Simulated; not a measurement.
# H_Cl (+1) in a 54-atom cell of KCl (Fm-3m)

Wanted: the geometry of H_Cl at charge +1 in KCl (Fm-3m), and the states that it brings. We take a cell of 54 host atoms with 1 Cl taken out and 1 H put in.

Main program and level: unnamed code; plane-wave PAW DFT, PBEsol and HSE06; relaxation and single points of a defect supercell at fixed charge in a uniform background.

This is a report of a sequence of runs, with most program output left out.

In doubt: a hybrid run on one k-point (steps 3, 4), which bears on gaps, levels and energies.

## (1) The starting structure

The cell holds 54 atoms: 27 K, 26 Cl and 1 H. Cell: a = 13.243 Å, b = 13.243 Å, c = 13.243 Å, α = 60.0°, β = 60.0°, γ = 60.0°. It derives from KCl (space group Fm-3m). Nearest the centre at fractional (0.500, 0.500, 0.500): H28 at 0.00 Å, K51 at 3.12 Å, K47 at 3.12 Å, K35 at 3.12 Å, K45 at 3.12 Å, K29 at 3.12 Å, K33 at 3.12 Å, Cl16 at 4.41 Å. The cell carries charge +1.

As a file:

```xyz
54
Lattice="0.0000 9.3644 9.3644 9.3644 0.0000 9.3644 9.3644 9.3644 0.0000" Properties=species:S:1:pos:R:3 pbc="T T T"
K     0.0000    0.0000    0.0000
Cl    3.1215    3.1215    3.1215
K     3.1215    3.1215    0.0000
Cl    6.2430    6.2430    3.1215
K     6.2430    6.2430    0.0000
Cl    9.3644    9.3644    3.1215
K     3.1215    0.0000    3.1215
Cl    6.2430    3.1215    6.2430
K     6.2430    3.1215    3.1215
Cl    9.3644    6.2430    6.2430
K     9.3644    6.2430    3.1215
Cl   12.4859    9.3644    6.2430
K     6.2430    0.0000    6.2430
Cl    9.3644    3.1215    9.3644
K     9.3644    3.1215    6.2430
Cl   12.4859    6.2430    9.3644
K    12.4859    6.2430    6.2430
Cl   15.6074    9.3644    9.3644
K     0.0000    3.1215    3.1215
Cl    3.1215    6.2430    6.2430
K     3.1215    6.2430    3.1215
Cl    6.2430    9.3644    6.2430
K     6.2430    9.3644    3.1215
Cl    9.3644   12.4859    6.2430
K     3.1215    3.1215    6.2430
Cl    6.2430    6.2430    9.3644
K     6.2430    6.2430    6.2430
H     9.3644    9.3644    9.3644
K     9.3644    9.3644    6.2430
Cl   12.4859   12.4859    9.3644
K     6.2430    3.1215    9.3644
Cl    9.3644    6.2430   12.4859
K     9.3644    6.2430    9.3644
Cl   12.4859    9.3644   12.4859
K    12.4859    9.3644    9.3644
Cl   15.6074   12.4859   12.4859
K     0.0000    6.2430    6.2430
Cl    3.1215    9.3644    9.3644
K     3.1215    9.3644    6.2430
Cl    6.2430   12.4859    9.3644
K     6.2430   12.4859    6.2430
Cl    9.3644   15.6074    9.3644
K     3.1215    6.2430    9.3644
Cl    6.2430    9.3644   12.4859
K     6.2430    9.3644    9.3644
Cl    9.3644   12.4859   12.4859
K     9.3644   12.4859    9.3644
Cl   12.4859   15.6074   12.4859
K     6.2430    6.2430   12.4859
Cl    9.3644    9.3644   15.6074
K     9.3644    9.3644   12.4859
Cl   12.4859   12.4859   15.6074
K    12.4859   12.4859   12.4859
Cl   15.6074   15.6074   15.6074
```

Known beforehand: the electronic dielectric constant, 2.38, and the static one, 5.25, from a response run on this crystal (DFPT, PBEsol) at that run's own cell.

The cell's shortest repeat is 13.2 Å.

The total moment is held at 1 μB.

## (2) Geometry, PBEsol

Random displacements of about 0.05 Å break the site symmetry at the start, so that the relaxation can reach a distorted minimum if there is one. Forces are taken at one point at (¼, ¼, ¼). The cell holds 1 electron fewer than the neutral one, with a uniform background that keeps it neutral on the whole. The electron count is odd, so at least one spin is unpaired; this run locks the moment at 1 μB.

File qp1_M1.relax/input.yaml:

```yaml
crystal:
  lattice:
    - [0.0, 3.12148172, 3.12148172]
    - [3.12148172, 0.0, 3.12148172]
    - [3.12148172, 3.12148172, 0.0]
  atoms:
    - { symbol: K, position: [0.0, 0.0, 0.0] }
    - { symbol: Cl, position: [0.5, 0.5, 0.5] }
  supercell: [3, 3, 3]
  defects: [{ substitution: { at: 27, symbol: H } }]
total_charge: 1
basis:
  ecutwfc: 420
  xc_grid: 2
hamiltonian:
  xc: pbesol
kpoints:
  mp_grid: { grid: [1, 1, 1], shift: [0.25, 0.25, 0.25] }
magnetization:
  spin_polarized: true
  initial_magnetization: 1
  spin_locking: { lock_magnetization: hard }
scf:
  occupations: { method: fixed }
  max_iter: 60
output:
  forces: true
  charged_corrections:
    epsilon: 2.38
    static_epsilon: 5.25
    defect_position: [0.5, 0.5, 0.5]
relax:
  f_tol: 0.02
  max_steps: 60
  random_displacement: { amplitude: 0.05, seed: 4318 }
checkpoint:
  write: "../qp1_M1.relax.run"
  compress: false
  write_wavefunctions: true
  write_every: 100000
```

Started as:

```bash
dft run input.yaml --threads 8 --pin off --max-ram 17899MiB --backend cpu --events-out ev --progress --plain --runs-dir out
```

Run time: 90 s. Hardware: 8 threads of Arm Neoverse V2, shared host; peak memory 4.5 GiB; 12 min of CPU time.

Step by step:

```csv
step,energy less that of the first step (eV),largest force component (eV/Å)
1,0.0000,0.4842
2,-0.5816,0.1852
3,-0.6299,0.1087
4,-0.6402,0.0057
5,-0.6402,0.0057
```

The atoms that moved most (Å, from the sites as typed, ahead of the random displacement, the mean shift of all atoms taken out):

```csv
atom,dx,dy,dz,length
K51,0.000,-0.001,0.234,0.234
K45,-0.232,-0.003,-0.003,0.232
K47,0.001,0.232,0.000,0.232
K33,0.003,-0.230,0.001,0.230
K35,0.230,0.000,-0.003,0.230
K29,0.001,-0.001,-0.229,0.229
Cl34,-0.057,0.000,-0.059,0.082
Cl40,0.056,-0.057,-0.001,0.081
```

The largest force component ends at 0.0057 eV/Å, within the tolerance of 0.02 eV/Å. The energy fell by 0.64 eV, counted from the randomly displaced start.

Neighbours of H28 at the end:

```csv
atom,distance (Å)
K51,3.315
K47,3.326
K45,3.326
K35,3.380
K33,3.380
K29,3.391
Cl44,4.286
Cl46,4.288
Cl40,4.294
Cl34,4.324
Cl32,4.329
Cl26,4.336
Cl30,4.338
Cl24,4.345
Cl22,4.347
```

## (3) Geometry, HSE06

A change of functional changes the forces, most of all where a carrier localises, so the structure is relaxed again under HSE06.

The sampling is now the zone centre alone.

File qp1_M1.hrelax/input.yaml:

```yaml
crystal:
  checkpoint: "../qp1_M1.relax.run"
  host: checkpoint
total_charge: 1
basis:
  ecutwfc: 420
  xc_grid: 2
hamiltonian:
  xc: hse06
kpoints:
  mp_grid: { grid: [1, 1, 1] }
magnetization:
  spin_polarized: true
  initial_magnetization: 1
  spin_locking: { lock_magnetization: hard }
scf:
  occupations: { method: fixed }
  max_iter: 60
output:
  forces: true
  charged_corrections:
    epsilon: 2.38
    static_epsilon: 5.25
    defect_position: [0.5, 0.5, 0.5]
relax:
  f_tol: 0.03
  max_steps: 40
  escape_saddle: false
checkpoint:
  read: "../qp1_M1.relax.run"
  write: "../qp1_M1.hrelax.run"
  compress: false
  write_wavefunctions: true
  write_every: 100000
```

It took 3.9 min on 8 threads; peak memory 4 GiB.

Step by step:

```csv
step,energy less that of the first step (eV),largest force component (eV/Å)
1,0.0000,0.0417
2,-0.0021,0.0045
```

The atoms that moved most (Å):

```csv
atom,dx,dy,dz,length
K51,0.000,0.000,-0.021,0.021
K45,0.020,0.001,0.001,0.020
K47,0.000,-0.020,0.000,0.020
K33,-0.001,0.019,-0.001,0.019
K35,-0.018,0.000,0.001,0.019
K29,0.000,0.000,0.018,0.018
Cl50,-0.001,0.000,-0.009,0.009
Cl38,0.008,0.000,0.001,0.009
```

The largest force component ends at 0.0045 eV/Å, within the tolerance of 0.03 eV/Å. The energy fell by 0.00 eV.

Neighbours of H28 at the end:

```csv
atom,distance (Å)
K51,3.298
K47,3.308
K45,3.309
K33,3.358
K35,3.358
K29,3.369
Cl44,4.291
Cl46,4.292
Cl40,4.299
Cl34,4.327
Cl32,4.329
Cl26,4.336
Cl30,4.337
Cl24,4.344
Cl22,4.345
```

## (4) Single point

The energy is taken again at one point at (¼, ¼, ¼), on the same structure. This run also reports how far each state near the gap is spread, and the spin density at the nuclei.

The sampling is now one point at (¼, ¼, ¼).

File qp1_M1.hybq/input.yaml:

```yaml
crystal:
  checkpoint: "../qp1_M1.hrelax.run"
  host: checkpoint
total_charge: 1
basis:
  ecutwfc: 420
  xc_grid: 2
hamiltonian:
  xc: hse06
kpoints:
  mp_grid: { grid: [1, 1, 1], shift: [0.25, 0.25, 0.25] }
magnetization:
  spin_polarized: true
  initial_magnetization: 1
  spin_locking: { lock_magnetization: hard }
scf:
  occupations: { method: fixed }
  max_iter: 60
output:
  forces: true
  charged_corrections:
    epsilon: 2.38
    static_epsilon: 5.25
    defect_position: [0.5, 0.5, 0.5]
  eigenvalues: true
  eigenstates: { localisation: true }
  populations: true
  efg: {}
  write_density: true
  write_potential: true
  volumetric_format: npy
checkpoint:
  read: "../qp1_M1.hrelax.run"
  write: "../qp1_M1.hybq.run"
  compress: false
  write_wavefunctions: false
  write_every: 100000
```

Elapsed: 6.8 min, on 8 threads; peak memory 6.7 GiB; 52 min of CPU time.

Under HSE06 at one point at (¼, ¼, ¼) the largest force component on this structure is 0.00 eV/Å.

From eigenstates.tsv, first k-point; energies on the run's zero. The participation number counts the atoms that a state is spread over, of 54; bands count from 0.

```csv
spin,band,energy (eV),occupation,participation,largest share on,share
down,206,-0.168,1.00,15.2,Cl8,0.10
down,207,-0.161,1.00,13.9,Cl8,0.15
down,208,-0.161,1.00,13.8,Cl36,0.12
down,209,-0.101,1.00,21.5,Cl2,0.09
down,210,-0.038,1.00,23.2,Cl8,0.08
down,211,-0.038,1.00,23.2,Cl4,0.07
down,212,4.208,0.00,1.8,H28,0.75
down,213,6.870,0.00,52.1,H28,0.04
down,214,7.665,0.00,22.9,H28,0.15
down,215,7.778,0.00,11.5,H28,0.24
down,216,7.779,0.00,11.5,H28,0.24
up,207,-0.168,1.00,15.2,Cl8,0.10
up,208,-0.161,1.00,13.8,Cl8,0.15
up,209,-0.161,1.00,13.8,Cl36,0.12
up,210,-0.100,1.00,21.6,Cl2,0.09
up,211,-0.039,1.00,23.2,Cl8,0.08
up,212,-0.038,1.00,23.1,Cl4,0.07
up,213,6.731,0.00,51.9,H28,0.04
up,214,7.449,0.00,10.6,H28,0.27
up,215,7.515,0.00,7.1,H28,0.34
up,216,7.516,0.00,7.0,H28,0.34
up,217,8.034,0.00,45.7,H28,0.07
```

Under HSE06 at one point at (¼, ¼, ¼), the highest filled state is spin down, spread over 23 of 54 atoms, and the lowest empty one, 4.25 eV above it, is spin down, spread over 2 of 54 atoms.

Löwdin populations of the atoms near the centre, and their excess over far atoms of the same element, which can also hold differences between inequivalent host sites (the log counts sites from 0):

```csv
atom,distance from the centre (Å),electrons,excess
H28,0.06,0.960,-
K33,3.32,8.213,-0.005
K45,3.33,8.214,-0.005
K51,3.33,8.214,-0.005
K29,3.33,8.213,-0.005
K35,3.34,8.213,-0.005
K47,3.35,8.214,-0.005
Cl26,4.32,7.725,0.000
```

The largest moments in the atoms' spheres: H28 0.91, Cl46 0.00, Cl34 0.00, Cl44 0.00, Cl26 0.00, Cl30 0.00 μB.

Contact couplings A = (2/3) μ0 ge μB gN μN ρs / (2S h), for each element's most abundant magnetic isotope:

```csv
atom,isotope,distance from the centre (Å),contact spin density (e/Å³),A (MHz)
H28,1H,0.06,2.18,1446.6
Cl46,35Cl,4.34,0.00375,0.2
Cl44,35Cl,4.33,0.00371,0.2
Cl40,35Cl,4.34,0.00363,0.2
Cl34,35Cl,4.33,0.00341,0.2
Cl26,35Cl,4.32,0.00332,0.2
Cl32,35Cl,4.33,0.00332,0.2
Cl30,35Cl,4.35,0.00331,0.2
Cl22,35Cl,4.34,0.00324,0.2
Cl24,35Cl,4.35,0.00319,0.2
```

Spin density in the ac plane at fractional y = 0.500, through the centre, with atoms of Cl and H within 0.45 Å of it.

Ten even steps from '0' (0.00 × 1e-1 e/Å³) to '9' (7.90 × 1e-1 e/Å³), each cell a mean:
```
0000000000000000000000000000000000000
0000000000000000000000000000000000000
0000000000000000000000000000000000000
0000000000000000000000000000000000000
0000000000000000000000000000000000000
0000000000000000000000000000000000000
0000000000000000000000000000000000000
0000000000000000000000000000000000000
0000000000000000000000000000000000000
0000000000000000000000000000000000000
0000000000000000122100000000000000000
0000000000000000149720000000000000000
0000000000000000015731000000000000000
0000000000000000000110000000000000000
0000000000000000000000000000000000000
0000000000000000000000000000000000000
0000000000000000000000000000000000000
0000000000000000000000000000000000000
0000000000000000000000000000000000000
0000000000000000000000000000000000000
0000000000000000000000000000000000000
0000000000000000000000000000000000000
0000000000000000000000000000000000000
0000000000000000000000000000000000000
```
Columns run along a (13.2 Å), rows up along c (13.2 Å). Atoms in or near the plane, at fractional coordinates: Cl at (0.17, 0.17), Cl at (0.17, 0.50), Cl at (0.17, 0.83), Cl at (0.50, 0.17), H at (0.51, 0.50), Cl at (0.50, 0.83), Cl at (0.83, 0.17), Cl at (0.83, 0.50), Cl at (0.83, 0.83).

Valence density in the ac plane at fractional y = 0.500, through the centre, with atoms of Cl and H within 0.45 Å of it. It is the smooth field of the valence electrons, not physical close to the nuclei.

Ten even steps from '0' (0.0 e/Å³) to '9' (1.7 e/Å³), each cell a mean:
```
0000000000000000000000000000000000000
0001111000000001111000000001222100000
0013676410000002676410000002588631000
0003885862000002795762000001595584100
0001386794100000387795100000258797200
0000025763100000024664100000012564200
0000000111000000000111000000000011000
0000000000000000000000000000000000000
0000000000000000000000000000000000000
0001221000000000000000000001221000000
0013687520000000011000000002688520000
0002784772000000024310000002694673000
0001377894100000002310000000268795200
0000014653100000000000000000013564100
0000000011000000000000000000000011000
0000000000000000000000000000000000000
0000000000000000000000000000000000000
0001221000000001232100000001232100000
0014787410000002798620000002698630000
0013874851000002683683000001693583100
0001487983100000268895100000258895200
0000024653100000013443100000012453100
0000000111000000000000000000000000000
0000000000000000000000000000000000000
```
Columns run along a (13.2 Å), rows up along c (13.2 Å). Atoms in or near the plane, at fractional coordinates: Cl at (0.17, 0.17), Cl at (0.17, 0.50), Cl at (0.17, 0.83), Cl at (0.50, 0.17), H at (0.51, 0.50), Cl at (0.50, 0.83), Cl at (0.83, 0.17), Cl at (0.83, 0.50), Cl at (0.83, 0.83).

Electrostatic potential energy in the ac plane at fractional y = 0.500, through the centre, with atoms of Cl and H within 0.45 Å of it. With pseudopotentials it is smooth inside the atoms' cores, unlike the true potential.

Ten even steps from '0' (-44 eV) to '9' (7 eV), each cell a mean:
```
9999999999999999999999999999999999999
9999999999999999999999999999999999999
9998645799999999645799999999733589999
9998400169999999400159999999710027999
9999830027999999830017999999962005999
9999997558999999997558999999998767999
9999999999999999999999999999999999999
9999999999999999999999999999999999999
9999999999999999999999999999999999999
9999999999999999999999999999999999999
9998534799999999988999999999633699999
9999400059999999972489999999500048999
9999841027999999986479999999851016999
9999997668999999999999999999998668999
9999999999999999999999999999999999999
9999999999999999999999999999999999999
9999999999999999999999999999999999999
9999999999999999989999999999989999999
9998434799999999522589999999522589999
9998300169999999500038999999610038999
9999730038999999952027999999962016999
9999997678999999998778999999998778999
9999999999999999999999999999999999999
9999999999999999999999999999999999999
```
Columns run along a (13.2 Å; values clipped at the 3rd and 97th percentile), rows up along c (13.2 Å). Atoms in or near the plane, at fractional coordinates: Cl at (0.17, 0.17), Cl at (0.17, 0.50), Cl at (0.17, 0.83), Cl at (0.50, 0.17), H at (0.51, 0.50), Cl at (0.50, 0.83), Cl at (0.83, 0.17), Cl at (0.83, 0.50), Cl at (0.83, 0.83).

From the caveats of place-levels on the HSE06 run of this state at one point at (¼, ¼, ¼), each cut to its opening words:

- charge +1 (1 μB): how wide its charge is, is not read beside other atoms or cores, and a band state would take no correction
- charge +1 (1 μB): its alignment with the host at atomic sites is doubtful: the cell is too small to show whether the defect's potential has decayed: take a larger one
- charge +1 (1 μB): flagged: stability check not made

## (5) Results

| Quantity | Value |
| --- | --- |
| charge | +1 |
| total moment | 1.00 μB, locked in the input |
| energy gained in the first finished relaxation of this state as set up | 0.64 eV, from the randomly displaced start |
| largest displacement from the ideal sites (HSE06) | 0.21 Å, counted against the far atoms |
| neighbours of H28 (HSE06) | K 3.30, K 3.31, K 3.31, K 3.36, K 3.36, K 3.37 Å |
| correction by place-levels, image charge and alignment (HSE06) | 0.23 eV |
| move of H28 off its site | 0.05 Å |
| highest filled state at the first k-point | spin down, spread over 23 of 54 atoms |
| lowest empty state at the first k-point | 4.25 eV above it, spin down, spread over 2 of 54 atoms |
| largest moment in an atom's sphere | 0.91 μB on H28, 0.1 Å from the centre |
| largest contact hyperfine coupling | 1447 MHz (1H, H28) |

In words: At charge +1 the cell relaxes by 0.64 eV from its start (a figure that depends in part on that start) in its first finished relaxation; after the last one (HSE06) atoms stand up to 0.21 Å from the ideal sites; at the first k-point the highest filled state is spread over 23 of 54 atoms and the lowest empty one lies 4.25 eV above it. place-levels (HSE06) holds charge +1 at 1 μB, and puts (+1/0) at 1.87 eV above the valence top, with a gap of 6.59 eV. The energy fell by 0.640 eV from the randomly displaced start; against the sites as typed, K51 ends farthest off, by 0.23 Å, once the mean shift is taken out. Under HSE06, from the first step to the last the energy fell by 0.002 eV, and the largest move was 0.021 Å (K51). What this leaves open: one k-point off the zone centre stands for the whole zone.

[Logs are printed without paths, hosts, clocks, repeated set-up lines and the standing remarks that a program may print on its own settings, such as how far it seeks lower states.]

[Hosts, paths, dates, database ids (printed as entryN), source tags and the programs' standing remarks are cut or masked in the printed files.]

[A defect's name tells the site on which it was built; relaxed atoms can leave that site.]

[For some hosts the program warned that the k-mesh of the response run may be too coarse for force constants and the static dielectric constant; such warnings are not shown here.]
